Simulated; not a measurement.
## Charge state 0 of F_N in Si3N4 (P6_3/m)

Aim: the structure, spin and electronic states of F_N in Si3N4 (P6_3/m) with charge 0. The model is a cell of 126 host atoms with 1 N taken out and 1 F put in.

Method: plane-wave PAW DFT, PBEsol; relaxation and single points of a defect supercell.

## (1) The starting structure

The cell holds 126 atoms: 54 Si, 71 N and 1 F. Its edges and angles: a = 13.206 Å, b = 13.206 Å, c = 8.731 Å, α = 90.0°, β = 90.0°, γ = 120.0°. It derives from Si3N4 (space group P6_3/m). Nearest the centre at fractional (0.576, 0.453, 0.583): F83 at 0.00 Å, Si101 at 1.74 Å, Si59 at 1.74 Å, Si56 at 1.74 Å, N62 at 2.78 Å, N123 at 2.82 Å, N81 at 2.82 Å, N116 at 2.82 Å.

The host's dielectric constants go in as inputs: (4.29, 4.29, 4.37) for the electrons alone, (8.29, 8.29, 8.25) with the ions, from a response run on this crystal (DFPT, PBEsol) at that run's own cell.

The cell's shortest repeat is 8.7 Å.

## (2) Relaxing the atoms, PBEsol

Each atom starts 0.05 Å or so off its site in a random direction: a symmetric start keeps its symmetry, and would miss off-centre moves and Jahn–Teller distortions. Forces are taken at one point at (¼, ¼, ¼).

Input file q0.relax/input.yaml:

```yaml
crystal:
  lattice:
    - [11.43668588, 6.60297367, 0.0]
    - [-11.43668588, 6.60297367, 0.0]
    - [0.0, 0.0, 2.91025578]
  atoms:
    - { symbol: Si, position: [0.01950046, 0.80655545, 0.75] }
    - { symbol: Si, position: [0.3528338, 0.47322211, 0.75] }
    - { symbol: Si, position: [0.68616713, 0.13988878, 0.75] }
    - { symbol: Si, position: [0.21294502, 0.01950046, 0.25] }
    - { symbol: Si, position: [0.54627835, 0.68616713, 0.25] }
    - { symbol: Si, position: [0.87961168, 0.3528338, 0.25] }
    - { symbol: Si, position: [0.13988878, 0.45372165, 0.25] }
    - { symbol: Si, position: [0.47322211, 0.12038832, 0.25] }
    - { symbol: Si, position: [0.80655545, 0.78705498, 0.25] }
    - { symbol: Si, position: [0.19344455, 0.21294502, 0.75] }
    - { symbol: Si, position: [0.52677789, 0.87961168, 0.75] }
    - { symbol: Si, position: [0.86011122, 0.54627835, 0.75] }
    - { symbol: Si, position: [0.12038832, 0.6471662, 0.75] }
    - { symbol: Si, position: [0.45372165, 0.31383287, 0.75] }
    - { symbol: Si, position: [0.78705498, 0.98049954, 0.75] }
    - { symbol: Si, position: [0.31383287, 0.86011122, 0.25] }
    - { symbol: Si, position: [0.6471662, 0.52677789, 0.25] }
    - { symbol: Si, position: [0.98049954, 0.19344455, 0.25] }
    - { symbol: "N", position: [0.0, 0.66666667, 0.75] }
    - { symbol: "N", position: [0.33333333, 0.33333333, 0.75] }
    - { symbol: "N", position: [0.66666667, 0.0, 0.75] }
    - { symbol: "N", position: [0.0, 0.33333333, 0.25] }
    - { symbol: "N", position: [0.33333333, 0.0, 0.25] }
    - { symbol: "N", position: [0.66666667, 0.66666667, 0.25] }
    - { symbol: "N", position: [0.21345843, 0.45653274, 0.75] }
    - { symbol: "N", position: [0.54679176, 0.12319941, 0.75] }
    - { symbol: "N", position: [0.8801251, 0.78986608, 0.75] }
    - { symbol: "N", position: [0.09025902, 0.8801251, 0.25] }
    - { symbol: "N", position: [0.42359235, 0.54679176, 0.25] }
    - { symbol: "N", position: [0.75692569, 0.21345843, 0.25] }
    - { symbol: "N", position: [0.12319941, 0.57640765, 0.25] }
    - { symbol: "N", position: [0.45653274, 0.24307431, 0.25] }
    - { symbol: "N", position: [0.78986608, 0.90974098, 0.25] }
    - { symbol: "N", position: [0.21013392, 0.09025902, 0.75] }
    - { symbol: "N", position: [0.54346726, 0.75692569, 0.75] }
    - { symbol: "N", position: [0.87680059, 0.42359235, 0.75] }
    - { symbol: "N", position: [0.1198749, 0.21013392, 0.25] }
    - { symbol: "N", position: [0.45320824, 0.87680059, 0.25] }
    - { symbol: "N", position: [0.78654157, 0.54346726, 0.25] }
    - { symbol: "N", position: [0.24307431, 0.78654157, 0.75] }
    - { symbol: "N", position: [0.57640765, 0.45320824, 0.75] }
    - { symbol: "N", position: [0.90974098, 0.1198749, 0.75] }
  supercell: [1, 1, 3]
  defects: [{ substitution: { at: 82, symbol: F } }]
basis:
  ecutwfc: 420
  xc_grid: 2
hamiltonian:
  xc: pbesol
  pseudopotentials: { kind: paw, paw: { folder: soft_1 }, xc_functional: pbe }
kpoints:
  mp_grid: { grid: [1, 1, 1], shift: [0.25, 0.25, 0.25] }
scf:
  occupations: { method: fixed }
  max_iter: 100
output:
  forces: true
  charged_corrections: { epsilon: [4.29, 4.29, 4.37], static_epsilon: [8.29, 8.29, 8.25] }
relax:
  f_tol: 0.02
  max_steps: 80
  random_displacement: { amplitude: 0.05, seed: 9578 }
checkpoint:
  write: "../q0.relax.run"
  compress: false
  write_wavefunctions: true
  write_every: 100000
```

Run with:

```sh
> dft run input.yaml --threads 8 --pin off --max-ram 22609MiB --backend cpu --events-out ev --progress --plain --runs-dir out
```

Numbers of over 12 decimals in the logs are rounded to 6 here.

Log:

```text
[... repeated set-up lines and file paths are left out, and long positions are rounded to six places ...]
Engine: dft, aarch64-unknown-linux-gnu
Pseudopotentials: kind: paw
Pseudopotential: Si, paw, valence charge 4, recommended cutoff 420 eV (normal), soft_1/Si.paw
Pseudopotential: N, paw, valence charge 5, recommended cutoff 420 eV (normal), soft_1/N.paw
Pseudopotential: F, paw, valence charge 7, recommended cutoff 420 eV (normal), soft_1/F.paw
Functional definition: PBEsol
  exchange = pbesol_x
  correlation = pbesol_c
Crystal: 126 atoms, lattice volume = 1318.628 Å³
Basis set: ecut = 420 eV, 25805 PW (Γ), exchange–correlation on 180×180×120 points (8 copies of the dense FFT grid, shifted against one another)
Bands: 415, of which v1, the nominal top of the filled ones, is band 289 counted from 1 (288 counted from 0)
Symmetry: 1 space group operations
k-points: 1
Non-local potential: Si, projectors of the file, l = 0: 2, l = 1: 2, l = 2: 1
Non-local potential: N, projectors of the file, l = 0: 2, l = 1: 2, l = 2: 1
Non-local potential: F, projectors of the file, l = 0: 2, l = 1: 2, l = 2: 1
PAW form: soft (Blöchl's): semilocal exchange-correlation on the pseudo side does not see the compensation charge
PAW frozen core: Si, regenerated for the run's functional, and the local potential with it (the file was generated under x = pbe(κ = 0.804, μ = 0.219515), c = pbe(β = 0.066725))
PAW frozen core: N, regenerated for the run's functional, and the local potential with it (the file was generated under x = pbe(κ = 0.804, μ = 0.219515), c = pbe(β = 0.066725))
PAW frozen core: F, regenerated for the run's functional, and the local potential with it (the file was generated under x = pbe(κ = 0.804, μ = 0.219515), c = pbe(β = 0.066725))
PAW one-centre angular grid: Si, 110 points (default); XC on 64 Gauss nodes
PAW one-centre angular grid: N, 110 points (default); XC on 64 Gauss nodes
PAW one-centre angular grid: F, 110 points (default); XC on 64 Gauss nodes
Initial density: superposition of atomic densities (chi_scale 0.1, normalization cell, long waves kept (reshape's long-wave potential 0.53 eV rms))
Initial wavefunctions: pseudopotential atomic-orbital guess
Functional: x = pbesol(κ = 0.804, μ = 0.123457), c = pbesol(β = 0.046)
SCF iter   1: F=—  HF=-61486.537247 eV  |F-HF|=—  |Δ(HF+E_count)|=         —  Δρ=1.57e-1  dr2=3.87e2  ethr=3.10e-3  ⟨swp⟩=7.0  Hψ=1657  notcnv=0  defer=118
preconditioner: auto → Resta (q_TF=auto, 2.378 Å⁻¹)  ε∞=3.6  [insulator: Δε(μ)=0.058 eV  Ē_g=15.347 eV  n_scr=282 (ndim 8)  ℏωp=24.6 eV  f_vac=0.010  ε∞_Penn≈3.6]
SCF iter   2: F=—  HF=-61378.603768 eV  |F-HF|=—  |Δ(HF+E_count)|=    1.08e2  Δρ=5.68e-2  dr2=2.30e1  ethr=3.10e-3  ⟨swp⟩=7.0  Hψ=1389  notcnv=0  defer=123
SCF iter   3: F=—  HF=-61373.804686 eV  |F-HF|=—  |Δ(HF+E_count)|=    4.80e0  Δρ=2.61e-2  dr2=5.40e0  ethr=3.10e-3  ⟨swp⟩=5.0  Hψ=1165  notcnv=0  defer=123
SCF iter   4: F=—  HF=-61372.882034 eV  |F-HF|=—  |Δ(HF+E_count)|=   9.23e-1  Δρ=8.88e-3  dr2=7.38e-1  ethr=9.34e-4  ⟨swp⟩=6.0  Hψ=729  notcnv=0  defer=124
SCF iter   5: F=—  HF=-61372.777106 eV  |F-HF|=—  |Δ(HF+E_count)|=   1.05e-1  Δρ=1.57e-3  dr2=3.45e-2  ethr=1.28e-4  ⟨swp⟩=5.0  Hψ=813  notcnv=0  defer=124
SCF iter   6: F=—  HF=-61372.803617 eV  |F-HF|=—  |Δ(HF+E_count)|=   2.65e-2  Δρ=6.00e-4  dr2=5.67e-3  ethr=5.96e-6  ⟨swp⟩=4.0  Hψ=589  notcnv=0  defer=124
SCF iter   7: F=—  HF=-61372.805497 eV  |F-HF|=—  |Δ(HF+E_count)|=   1.88e-3  Δρ=2.06e-4  dr2=8.55e-4  ethr=9.82e-7  ⟨swp⟩=2.0  Hψ=672  notcnv=0  defer=124
SCF iter   8: F=—  HF=-61372.806446 eV  |F-HF|=—  |Δ(HF+E_count)|=   9.49e-4  Δρ=8.26e-5  dr2=1.44e-4  ethr=1.48e-7  ⟨swp⟩=4.0  Hψ=586  notcnv=0  defer=124
SCF iter   9: F=—  HF=-61372.806601 eV  |F-HF|=—  |Δ(HF+E_count)|=   1.55e-4  Δρ=2.99e-5  dr2=1.42e-5  ethr=2.49e-8  ⟨swp⟩=4.0  Hψ=514  notcnv=0  defer=124
SCF iter  10: F=-61372.806611 eV  HF=-61372.806611 eV  |F-HF|=8.07e-7  |Δ(HF+E_count)|=   1.07e-5  Δρ=1.34e-5  dr2=2.38e-6  ethr=1.73e-9  ⟨swp⟩=7.0  Hψ=1217  notcnv=0
SCF 1 converged in 10 iterations: F = -61372.806611 eV  dr2 = 2.38e-6
  greatest PAW one-centre occupation: 0.964 electrons in one spin orbital (limit 2), on the F atom at site 82 (counted from 0), in its partial waves of l = 0
relax step   1: F+E_penalty+E_count = -61372.80661065 eV  Δ(F+E_penalty+E_count) = +0.000e0 eV  max|allowed force component| = 6.291e0 eV/Å  Δτ_max = 0.0000 Å  (10 SCF iters, dr2 threshold 1.00e-5 eV, accepted)
[... the SCF cycles and remarks between the steps are left out from here to the last step ...]
relax step   2: F+E_penalty+E_count = -61376.86012018 eV  Δ(F+E_penalty+E_count) = -4.054e0 eV  max|allowed force component| = 3.513e0 eV/Å  Δτ_max = 0.0903 Å  (6 SCF iters, dr2 threshold 1.00e-4 eV, accepted)
relax step   3: F+E_penalty+E_count = -61379.25093793 eV  Δ(F+E_penalty+E_count) = -2.391e0 eV  max|allowed force component| = 1.662e0 eV/Å  Δτ_max = 0.1801 Å  (6 SCF iters, dr2 threshold 1.00e-4 eV, accepted)
relax step   4: F+E_penalty+E_count = -61379.81242218 eV  Δ(F+E_penalty+E_count) = -5.615e-1 eV  max|allowed force component| = 2.454e0 eV/Å  Δτ_max = 0.2000 Å  (6 SCF iters, dr2 threshold 1.00e-4 eV, accepted)
relax step   5: F+E_penalty+E_count = -61380.39372904 eV  Δ(F+E_penalty+E_count) = -5.813e-1 eV  max|allowed force component| = 1.935e0 eV/Å  Δτ_max = 0.1984 Å  (6 SCF iters, dr2 threshold 1.00e-4 eV, accepted)
relax step   6: F+E_penalty+E_count = -61380.91827759 eV  Δ(F+E_penalty+E_count) = -5.245e-1 eV  max|allowed force component| = 1.550e0 eV/Å  Δτ_max = 0.1926 Å  (5 SCF iters, dr2 threshold 1.00e-4 eV, accepted)
relax step   7: F+E_penalty+E_count = -61381.24372014 eV  Δ(F+E_penalty+E_count) = -3.254e-1 eV  max|allowed force component| = 8.938e-1 eV/Å  Δτ_max = 0.2000 Å  (6 SCF iters, dr2 threshold 1.00e-4 eV, accepted)
relax step   8: F+E_penalty+E_count = -61381.33994571 eV  Δ(F+E_penalty+E_count) = -9.623e-2 eV  max|allowed force component| = 4.020e-1 eV/Å  Δτ_max = 0.0603 Å  (5 SCF iters, dr2 threshold 1.00e-4 eV, accepted)
relax step   9: F+E_penalty+E_count = -61381.26804692 eV  Δ(F+E_penalty+E_count) = +7.190e-2 eV  max|allowed force component| = 9.732e-1 eV/Å  Δτ_max = 0.2000 Å  (6 SCF iters, dr2 threshold 3.27e-5 eV, rejected (line search))
relax step  10: F+E_penalty+E_count = -61381.39233986 eV  Δ(F+E_penalty+E_count) = -5.239e-2 eV  max|allowed force component| = 1.393e-1 eV/Å  Δτ_max = 0.0993 Å  (9 SCF iters, accepted)
relax step  11: F+E_penalty+E_count = -61381.40605011 eV  Δ(F+E_penalty+E_count) = -1.371e-2 eV  max|allowed force component| = 1.766e-1 eV/Å  Δτ_max = 0.1000 Å  (7 SCF iters, dr2 threshold 2.33e-6 eV, accepted)
relax step  12: F+E_penalty+E_count = -61381.41587502 eV  Δ(F+E_penalty+E_count) = -9.825e-3 eV  max|allowed force component| = 1.386e-1 eV/Å  Δτ_max = 0.0732 Å  (6 SCF iters, dr2 threshold 3.75e-6 eV, accepted)
relax step  13: F+E_penalty+E_count = -61381.42177239 eV  Δ(F+E_penalty+E_count) = -5.897e-3 eV  max|allowed force component| = 7.287e-2 eV/Å  Δτ_max = 0.0182 Å  (4 SCF iters, dr2 threshold 1.18e-5 eV, accepted)
relax step  14: F+E_penalty+E_count = -61381.42363378 eV  Δ(F+E_penalty+E_count) = -1.861e-3 eV  max|allowed force component| = 4.147e-2 eV/Å  Δτ_max = 0.0191 Å  (5 SCF iters, dr2 threshold 1.47e-6 eV, accepted)
relax step  15: F+E_penalty+E_count = -61381.42379090 eV  Δ(F+E_penalty+E_count) = -1.571e-4 eV  max|allowed force component| = 4.315e-2 eV/Å  Δτ_max = 0.0072 Å  (5 SCF iters, dr2 threshold 4.76e-7 eV, accepted)
relax step  16: F+E_penalty+E_count = -61381.42419561 eV  Δ(F+E_penalty+E_count) = -4.047e-4 eV  max|allowed force component| = 2.913e-2 eV/Å  Δτ_max = 0.0038 Å  (5 SCF iters, dr2 threshold 6.03e-7 eV, accepted)
SCF iter   1: F=—  HF=-61381.425213 eV  |F-HF|=—  |Δ(HF+E_count)|=         —  Δρ=1.42e-4  dr2=2.19e-4  ethr=4.78e-7  ⟨swp⟩=5.0  Hψ=795  notcnv=0  defer=124
SCF iter   2: F=—  HF=-61381.425164 eV  |F-HF|=—  |Δ(HF+E_count)|=   4.86e-5  Δρ=7.29e-5  dr2=5.26e-5  ethr=3.79e-8  ⟨swp⟩=2.0  Hψ=640  notcnv=0  defer=122
SCF iter   3: F=—  HF=-61381.424344 eV  |F-HF|=—  |Δ(HF+E_count)|=   8.20e-4  Δρ=2.07e-5  dr2=4.48e-6  ethr=9.10e-9  ⟨swp⟩=2.0  Hψ=583  notcnv=0  defer=121
SCF iter   4: F=—  HF=-61381.424343 eV  |F-HF|=—  |Δ(HF+E_count)|=   9.68e-7  Δρ=4.88e-6  dr2=2.72e-7  ethr=7.75e-10  ⟨swp⟩=2.0  Hψ=583  notcnv=0  defer=121
SCF iter   5: F=-61381.424343 eV  HF=-61381.424343 eV  |F-HF|=4.23e-9  |Δ(HF+E_count)|=   1.57e-8  Δρ=1.53e-6  dr2=3.02e-8  ethr=1.73e-11  ⟨swp⟩=5.0  Hψ=1218  notcnv=0
SCF 17 converged in 5 iterations: F = -61381.424343 eV  dr2 = 3.02e-8
relax step  17: F+E_penalty+E_count = -61381.42434313 eV  Δ(F+E_penalty+E_count) = -1.475e-4 eV  max|allowed force component| = 1.702e-2 eV/Å  Δτ_max = 0.0025 Å  (5 SCF iters, accepted)
NSCF: frozen V_eff on 1 k-points
the band table was solved once a step of the walk had ended and its energy, with any forces and stress, was formed, with the checks that follow a solve (2204 applications of the Hamiltonian). They found nothing against the state; [...]
SCF converged after 5 iterations
Free energy (F): -61381.424343 eV
Harris-Foulkes:  -61381.424343 eV  (|F-HF|=4.23e-9)
Internal energy: -61381.424343 eV  (E = F + TS)
E sigma→0 (E₀):  -61381.424343 eV
Fermi energy:    8.687795 eV
--- Per-component energies (eV) ---
  E_band       = 456.388317
  E_kinetic    = 12022.731986
  E_local      = -18824.475139  (includes V_loc(G=0)·N_el)
  E_nonlocal   = 3726.098241
  E_hartree    = 6669.288325
  E_xc         = -7391.920638
  E_vxc        = -8155.976064  (∫ρ·V_xc dr)
  E_paw        = -35870.010257  (= ΣΔE_a)
  E_vpaw       = -1650.631251  (= ΣTr[D̂ρ^β])
  E_aug_tail   = 0.064426  (compensation charges beyond the density's cutoff)
  E_ewald      = -21716.943023
  E_core_change = 3.741736  (= ΣΔE_core)
  E_smearing   = -0.000000  (= −TS)
  E_closure    = -0.000000  (closes the sum)
  Σ components = -61381.424343   (vs F -61381.424343, Δ=0.00e0)
--- Forces (eV/Å), atoms counted from 1 ---
  atom   1  Si     0.00038541     0.00001360     0.00031159
  atom   2  Si    -0.00015848     0.00185883     0.00277227
  [... 53 atoms left out ...]
  atom  56  Si    -0.00473088     0.00292376    -0.00372846
  [... 2 atoms left out ...]
  atom  59  Si    -0.00026565     0.00039364    -0.00009767
  [... 2 atoms left out ...]
  atom  62  N      0.00447811     0.00854860    -0.00021112
  [... 11 atoms left out ...]
  atom  74  N     -0.00356173     0.00238956     0.00106869
  [... 6 atoms left out ...]
  atom  81  N     -0.00421911    -0.00246989    -0.00010679
  [... 1 atom left out ...]
  atom  83  F     -0.00256632    -0.01702207     0.00343606
  [... 17 atoms left out ...]
  atom 101  Si     0.00423775     0.00855177     0.00551512
  [... 6 atoms left out ...]
  atom 108  N      0.00161057    -0.00247714    -0.00102092
  [... 7 atoms left out ...]
  atom 116  N      0.00023295     0.00161400    -0.00082917
  [... 6 atoms left out ...]
  atom 123  N      0.00091847    -0.00011005     0.00404149
  [... 3 atoms left out ...]
  max |Σ_I F_I| component: 1.17e-4 eV/Å
--- Band table (eV) ---
  k-point 0: bands = ["-17.6216", "-9.8718", "-9.6982", "-9.5961", [... 407 left out ...] "17.1251", "17.1668", "17.1778", "17.2047"]
--- Relaxed structure (17 steps of the walk, 16 accepted, 0 SCFs on fresh bases) ---
  F+E_penalty+E_count = -61381.42434313 eV   max|allowed force component| = 1.702e-2 eV/Å
  atoms:
    - { symbol: Si, position: [0.020349, 0.807566, 0.251757] }
    - { symbol: Si, position: [0.352900, 0.472892, 0.250669] }
    [... 53 atoms left out ...]
    - { symbol: Si, position: [0.411901, 0.277493, 0.573029] }
    [... 2 atoms left out ...]
    - { symbol: Si, position: [0.653027, 0.527188, 0.438633] }
    [... 2 atoms left out ...]
    - { symbol: N, position: [0.315017, 0.326012, 0.588409] }
    [... 11 atoms left out ...]
    - { symbol: N, position: [0.446773, 0.231200, 0.408191] }
    [... 6 atoms left out ...]
    - { symbol: N, position: [0.792016, 0.544346, 0.419879] }
    [... 1 atom left out ...]
    - { symbol: F, position: [0.506281, 0.421348, 0.517179] }
    [... 17 atoms left out ...]
    - { symbol: Si, position: [0.660676, 0.534374, 0.735079] }
    [... 6 atoms left out ...]
    - { symbol: N, position: [0.670531, 0.671579, 0.757182] }
    [... 7 atoms left out ...]
    - { symbol: N, position: [0.456631, 0.244532, 0.741657] }
    [... 6 atoms left out ...]
    - { symbol: N, position: [0.798669, 0.550311, 0.754249] }
    [... 3 atoms left out ...]
```

Wall time 4.3 min (8 threads of Arm Neoverse V2, shared host); peak memory 3.1 GiB; 32 min of CPU time.

The steps of the relaxation:

| step | energy less that of the first step (eV) | largest force component (eV/Å) |
| --- | --- | --- |
| 1 | 0.0000 | 6.2912 |
| 2 | -4.0535 | 3.5132 |
| 3 | -6.4443 | 1.6623 |
| 4 | -7.0058 | 2.4541 |
| 5 | -7.5871 | 1.9352 |
| 6 | -8.1117 | 1.5495 |
| 7 | -8.4371 | 0.8938 |
| 8 | -8.5333 | 0.4020 |
| 9 | -8.4614 | 0.9732 |
| 10 | -8.5857 | 0.1393 |
| 11 | -8.5994 | 0.1766 |
| 12 | -8.6093 | 0.1386 |
| 13 | -8.6152 | 0.0729 |
| 14 | -8.6170 | 0.0415 |
| 15 | -8.6172 | 0.0431 |
| 16 | -8.6176 | 0.0291 |
| 17 | -8.6177 | 0.0170 |

Relaxation step 9 was tried and not accepted.

The atoms that moved most (Å, from the sites as typed, ahead of the random displacement, the mean shift of all atoms taken out):

| atom | dx | dy | dz | length |
| --- | --- | --- | --- | --- |
| F83 | -0.444 | -0.672 | -0.578 | 0.992 |
| Si56 | -0.069 | -0.515 | -0.091 | 0.527 |
| N62 | -0.132 | -0.168 | 0.044 | 0.218 |
| Si59 | 0.056 | 0.042 | 0.191 | 0.204 |
| Si101 | 0.062 | 0.140 | -0.131 | 0.202 |
| Si52 | -0.082 | -0.138 | 0.018 | 0.162 |
| N74 | 0.018 | -0.142 | -0.075 | 0.161 |
| N123 | 0.054 | 0.126 | 0.036 | 0.142 |

The largest force component ends at 0.0170 eV/Å, within the tolerance of 0.02 eV/Å. The energy fell by 8.62 eV, counted from the randomly displaced start.

Neighbours of F83 at the end:

| atom | distance (Å) |
| --- | --- |
| Si56 | 1.741 |
| Si59 | 1.863 |
| N62 | 2.274 |
| N74 | 2.420 |
| N41 | 2.454 |
| Si44 | 2.550 |
| N71 | 2.597 |
| Si101 | 2.638 |
| Si14 | 2.639 |

Among the bonds that opened: Si101–F83 1.74 to 2.64 Å.

(Continued in part 2 of 2.)

[Logs are printed without paths, hosts, clocks, repeated set-up lines and the standing remarks that a program may print on its own settings, such as how far it seeks lower states.]

[Hosts, paths, dates, database ids (printed as entryN), source tags and the programs' standing remarks are cut or masked in the printed files.]

[A defect's name tells the site on which it was built; relaxed atoms can leave that site.]

[For some hosts the program warned that the k-mesh of the response run may be too coarse for force constants and the static dielectric constant; such warnings are not shown here.]
